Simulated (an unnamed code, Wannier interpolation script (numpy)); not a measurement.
# CaPd: Hall response at cheaper and tighter settings

Cheaper and tighter settings are run for CaPd. Which results move, and what do they cost?

Main program and level: unnamed code; PBEsol, plane waves, spinors with spin–orbit coupling; Wannier interpolation.

Most raw output is cut from this account.

**1. The structure**

It takes space group Pm-3m (No. 221, cubic). Conventional cell: a = 3.506 Å, b = 3.506 Å, c = 3.506 Å, α = 90.00°, β = 90.00°, γ = 90.00°. Nearest to Ca lie 8 Pd at 3.04 Å. Nearest to Pd lie 8 Ca at 3.04 Å. Farther neighbours are not listed.

The cell is taken from the Materials Project. The cell comes from a database of computed structures and need not be a phase that has been made.

**2. The state with spin–orbit coupling, the unnamed code**

A spin Hall current needs spin–orbit coupling here, so the states are spinors from the start. The run fixes the density and the energy scale for the windows of the Wannier step. A path through the zone is solved too, as a test for the model.

The input, input.yaml:

```yaml
crystal:
  lattice:
    - [3.50568548, 0.0, 0.0]
    - [0.0, 3.50568548, 0.0]
    - [0.0, 0.0, 3.50568548]
  atoms:
    - { symbol: Ca, position: [0.0, 0.0, 0.0] }
    - { symbol: Pd, position: [0.5, 0.5, 0.5] }
kpoints:
  mp_grid: { grid: [5, 5, 5] }
  band_path:
    path:
      - [0.0, 0.0, 0.0]
      - [0.0, 0.5, 0.0]
      - [0.5, 0.5, 0.0]
      - [0.0, 0.0, 0.0]
      - [0.5, 0.5, 0.5]
      - [0.0, 0.5, 0.0]
    npoints: 15
scf:
  occupations: { method: fermi_dirac, width: 0.05 }
  n_extra_bands: 26
  max_iter: 120
hamiltonian:
  xc: pbesol
magnetization:
  noncollinear: true
  spin_orbit: true
output:
  write_bands: true
  eigenvalues: true
checkpoint:
  write: ck
```

Launch:

```
$ dft run input.yaml --threads 2 --pin off --max-ram 5120MiB --backend cpu --events-out ev --progress --plain --runs-dir out
```

Run time: 10 s. Hardware: 2 threads of Arm Neoverse V2, shared host; peak memory 0.44 GiB; 20 s of CPU time.

Numbers from this step:

| Item | Value |
| --- | --- |
| Fermi energy | 11.68 eV |

The run, held to time reversal, converged; its Fermi energy lies at 11.68 eV on this program's zero.

**3. Wannier functions**

The dense sums are done on a tight-binding model made from this coarse mesh. The frozen window covers the Fermi energy, where the model has to be best; the outer window reaches high to give the trial orbitals states to project on.

Trial orbitals: Ca 4s, Ca 4p, Ca 3d, Pd 5s, Pd 5p and Pd 4d (36 spinor functions). The windows are counted from the Fermi energy of the run before: outer to 32.1 eV above it, frozen to 2.0 eV.

input.yaml, the sections that differ from step 2:

```yaml
kpoints:
  mp_grid: { grid: [5, 5, 5] }
checkpoint:
  read: ck
output:
  wannier:
    kmesh: [3, 3, 3]
    projections:
      - { species: Ca, l: s, shell: 4 }
      - { species: Ca, l: p, shell: 4 }
      - { species: Ca, l: d, shell: 3 }
      - { species: Pd, l: s, shell: 5 }
      - { species: Pd, l: p, shell: 5 }
      - { species: Pd, l: d, shell: 4 }
    seedname: w
    disentanglement: { window: [6.23, 43.81], frozen_window: [6.23, 13.68] }
# crystal, scf, hamiltonian, magnetization: as in step 2
```

Wall time 6 s (2 threads); peak memory 0.39 GiB; 11 s of CPU time.

The run warns that some states missed the solver's threshold; the test on the path below shows whether that reached the model.

The run wrote the overlaps, projections and energies for the next step.

**4. Sums over the zone**

Now the model is summed over the zone. Several meshes show the convergence; the finer ones use the symmetry of the state to skip equivalent points.

A script picks the subspace from the projections, lowers the spread by a short descent, and takes spin and orbital operators from the orthonormalised projections. Pairs of states closer than 0.02 eV are damped in the spin and orbital sums (the key broadening serves the optics alone). Meshes are rounded to multiples of the Wannier mesh, and the results are averaged over the point group, which imposes its zeros and equalities. The tops of the windows are set anew from the energies on the Wannier mesh. The key l_leaves_out drops the listed p shells from the orbital operator. 

The input, berry.in:

```
seed = w
model = projections
fermi_energy = 11.67899
temperature = 100
threads = 2
electrons = 12
meshes = 21 21 21  48 48 48  72 72 72
reduce_mesh = true
outer_window = 6.23 42.77
frozen_window = 6.23 13.68
subspace_iterations = 15
spread_steps = 150
start = atomic
l_leaves_out = 2 5  # p shells of the metals
broadening = 0.1
bands_file = bands.tsv
path = 0 0 0  0 0.5 0  0.5 0.5 0  0 0 0  0.5 0.5 0.5  0 0.5 0
check_window = 1.5
```

Launch:

```
$ python berry.py berry.in
```

Wall time 38 s (2 threads); peak memory 0.23 GiB.

The model misses the run's bands near the Fermi energy by more than 50 meV r.m.s. or 400 meV, so its sums are not taken as properties.

Read from the output:

```
least singular value of the projections            : 0.04154
miss along the path near the Fermi energy, r.m.s.  : 0.3338 eV
miss along the path near the Fermi energy, largest : 1.180 eV
```

**5. Self-consistent run, the unnamed code**

The chain is run anew with the self-consistent mesh, the Wannier mesh and the top of the frozen window raised together, so their effects aren't told apart.

input.yaml, the sections that differ from step 3:

```yaml
kpoints:
  mp_grid: { grid: [6, 6, 6] }
  band_path:
    path:
      - [0.0, 0.0, 0.0]
      - [0.0, 0.5, 0.0]
      - [0.5, 0.5, 0.0]
      - [0.0, 0.0, 0.0]
      - [0.5, 0.5, 0.5]
      - [0.0, 0.5, 0.0]
    npoints: 15
output:
  write_bands: true
  eigenvalues: true
checkpoint:
  write: ck
# crystal, scf, hamiltonian, magnetization: as in step 3
```

Launch:

```
$ dft run input.yaml --threads 2 --pin off --max-ram 5120MiB --backend cpu --events-out ev --progress --plain --runs-dir out
```

The job ended after 12 s (2 threads; peak memory 0.44 GiB).

This step gave:

| Item | Value |
| --- | --- |
| Fermi energy | 11.43 eV |

The run, held to time reversal, converged; its Fermi energy lies at 11.43 eV on this program's zero.

Against the run before, the free energy moves by 60 meV an atom.

**6. The Wannier set**

The Wannier step is made anew for this run.

Trial orbitals: Ca 4s, Ca 4p, Ca 3d, Pd 5s, Pd 5p and Pd 4d (36 spinor functions). The windows are counted from the Fermi energy of the run before: outer to 32.1 eV above it, frozen to 3.0 eV.

input.yaml, the sections that differ from step 5:

```yaml
kpoints:
  mp_grid: { grid: [6, 6, 6] }
checkpoint:
  read: ck
output:
  wannier:
    kmesh: [4, 4, 4]
    projections:
      - { species: Ca, l: s, shell: 4 }
      - { species: Ca, l: p, shell: 4 }
      - { species: Ca, l: d, shell: 3 }
      - { species: Pd, l: s, shell: 5 }
      - { species: Pd, l: p, shell: 5 }
      - { species: Pd, l: d, shell: 4 }
    seedname: w
    disentanglement: { window: [6.23, 43.56], frozen_window: [6.23, 14.43] }
# crystal, scf, hamiltonian, magnetization: as in step 5
```

Wall time 11 s (2 threads); peak memory 0.5 GiB; 21 s of CPU time.

The run warns that some states missed the solver's threshold; the test on the path below shows whether that reached the model.

The run wrote the overlaps, projections and energies for the next step.

**7. Interpolation on dense meshes**

The script again builds its own model from the overlaps and sums it.

The input, berry.in:

```
seed = w
model = projections
fermi_energy = 11.42775
temperature = 100
threads = 2
electrons = 12
meshes = 20 20 20  40 40 40  60 60 60
reduce_mesh = true
outer_window = 6.23 43.54
frozen_window = 6.23 14.43
subspace_iterations = 15
spread_steps = 150
start = atomic
l_leaves_out = 2 5  # p shells of the metals
broadening = 0.1
bands_file = bands.tsv
path = 0 0 0  0 0.5 0  0.5 0.5 0  0 0 0  0.5 0.5 0.5  0 0.5 0
check_window = 1.5
```

Launch:

```
$ python berry.py berry.in
```

Elapsed: 31 s, on 2 threads; peak memory 0.34 GiB; 56 s of CPU time.

Counting electrons on the dense mesh moves the Fermi energy by +180 meV from the typed one; the mesh and smearing of the self-consistent run and the miss of the model all enter. All sums of the script use the moved value.

The model follows the run's bands within 1.5 eV of the Fermi energy to 29 meV r.m.s. and 136 meV at worst, inside the 50 and 400 meV that were set as limits.

On the meshes from coarse to fine the spin Hall component z:xy at 100 K reads 146, 143 and 142 (hbar/e) S/cm. The last step changes it by about 1 %, so at the Fermi energy the sum has settled for this model.

**8. The state with spin–orbit coupling, the unnamed code**

input.yaml, the sections that differ from step 6:

```yaml
kpoints:
  mp_grid: { grid: [8, 8, 8] }
  band_path:
    path:
      - [0.0, 0.0, 0.0]
      - [0.0, 0.5, 0.0]
      - [0.5, 0.5, 0.0]
      - [0.0, 0.0, 0.0]
      - [0.5, 0.5, 0.5]
      - [0.0, 0.5, 0.0]
    npoints: 15
output:
  write_bands: true
  eigenvalues: true
checkpoint:
  write: ck
# crystal, scf, hamiltonian, magnetization: as in step 6
```

Launch:

```
$ dft run input.yaml --threads 2 --pin off --max-ram 5120MiB --backend cpu --events-out ev --progress --plain --runs-dir out
```

Elapsed: 14 s, on 2 threads; peak memory 0.45 GiB.

This step gave:

```yaml
fermi_energy: 11.52 eV
```

The run, held to time reversal, converged; its Fermi energy lies at 11.52 eV on this program's zero.

Against the run before, the free energy moves by -8.4 meV an atom.

**9. Wannier functions**

Trial orbitals: Ca 4s, Ca 4p, Ca 3d, Pd 5s, Pd 5p and Pd 4d (36 spinor functions). The windows are counted from the Fermi energy of the run before: outer to 32.1 eV above it, frozen to 4.0 eV.

input.yaml, the sections that differ from step 8:

```yaml
kpoints:
  mp_grid: { grid: [8, 8, 8] }
checkpoint:
  read: ck
output:
  wannier:
    kmesh: [5, 5, 5]
    projections:
      - { species: Ca, l: s, shell: 4 }
      - { species: Ca, l: p, shell: 4 }
      - { species: Ca, l: d, shell: 3 }
      - { species: Pd, l: s, shell: 5 }
      - { species: Pd, l: p, shell: 5 }
      - { species: Pd, l: d, shell: 4 }
    seedname: w
    disentanglement: { window: [6.24, 43.65], frozen_window: [6.24, 15.52] }
# crystal, scf, hamiltonian, magnetization: as in step 8
```

The job ended after 16 s (2 threads; peak memory 0.69 GiB).

The run warns that some states missed the solver's threshold; the test on the path below shows whether that reached the model.

The run wrote the overlaps, projections and energies for the next step.

**10. Sums over the zone**

The input, berry.in:

```
seed = w
model = projections
fermi_energy = 11.51604
temperature = 100
threads = 2
electrons = 12
meshes = 20 20 20  50 50 50  70 70 70
reduce_mesh = true
outer_window = 6.24 42.29
frozen_window = 6.24 15.52
subspace_iterations = 15
spread_steps = 150
start = atomic
broadening = 0.1
bands_file = bands.tsv
path = 0 0 0  0 0.5 0  0.5 0.5 0  0 0 0  0.5 0.5 0.5  0 0.5 0
check_window = 1.5
```

Launch:

```
$ python berry.py berry.in
```

Elapsed: 54 s, on 2 threads; peak memory 0.57 GiB; 96 s of CPU time.

Counting electrons on the dense mesh moves the Fermi energy by +104 meV from the typed one; the mesh and smearing of the self-consistent run and the miss of the model all enter. All sums of the script use the moved value.

The model follows the run's bands within 1.5 eV of the Fermi energy to 34 meV r.m.s. and 70 meV at worst, inside the 50 and 400 meV that were set as limits.

On the meshes from coarse to fine the spin Hall component z:xy at 100 K reads 144, 141 and 142 (hbar/e) S/cm. The last step changes it by about 1 %, so at the Fermi energy the sum has settled for this model.

**11. The runs together**

```csv
run,spin Hall conductivity ((hbar/e) S/cm),"miss along the path near the Fermi energy, r.m.s. (eV)",core-minutes
"420 eV, SCF 6×6×6, Wannier 4×4×4",142,0.0291,1.8
"420 eV, SCF 8×8×8, Wannier 5×5×5",142,0.0336,2.8
```

The runs together, line z:xy. Spin Hall conductivity, z:xy against shift of the Fermi energy, zero at the neutral filling; values in (hbar/e) S/cm:

```csv
shift of the Fermi energy (eV),"420 eV, SCF 6×6×6, Wannier 4×4×4","420 eV, SCF 8×8×8, Wannier 5×5×5"
-1.50,191,192
-1.40,171,172
-1.30,155,157
-1.20,140,142
-1.10,129,131
-1.00,123,125
-0.90,122,123
-0.80,126,126
-0.65,153,145
-0.55,200,184
-0.45,383,306
-0.35,1180,1098
-0.25,321,346
-0.15,196,196
-0.05,154,152
0.00,142,142
0.05,136,134
0.15,133,130
0.25,145,136
0.35,183,169
0.45,177,193
0.55,122,175
0.65,83.2,118
0.80,67.3,85
0.90,62.8,74.5
1.00,59.3,67.2
1.10,56.4,60.6
1.20,50.5,51.7
1.30,36.3,34.1
1.40,-5.2,-16.9
1.50,-80.6,-111
```

**12. Outcome**

```yaml
spin_hall_conductivity_z_xy_420_ev_scf_6x6x6_wannier_4x4x4: 142 (hbar/e) S/cm
spin_hall_conductivity_z_xy_420_ev_scf_8x8x8_wannier_5x5x5: 142 (hbar/e) S/cm
```

**Reading.** Runs whose values don't stand are left out. From the first to the last of the runs compared the spin Hall conductivity goes from 142 to 142 (hbar/e) S/cm, at 1.5 times the cost; the last two runs agree within 1 %. The key l_leaves_out is set in some of the runs alone, so the orbital Hall values in their logs rest on different operators. Only the intrinsic part is computed; wherever there are carriers, scattering adds side-jump and skew parts of either sign. The cell comes from a database of computed structures and need not be a phase that has been made.

[Logs and program files are shortened in this print: banners, set-up blocks, solver, clock and traceback lines can be left out without a mark of their own.]

[Logs are printed without paths, hosts, clocks, repeated set-up lines and the standing remarks that a program may print on its own settings, such as how far it seeks lower states.]

[Hosts, paths, dates, database ids (printed as entryN), source tags and the programs' standing remarks are cut or masked in the printed files.]

[Where a cell is said to come from a database of computed structures, the database is the Materials Project.]

[Lattice constants of own cells that a recipe calls measured were typed without a cited source.]
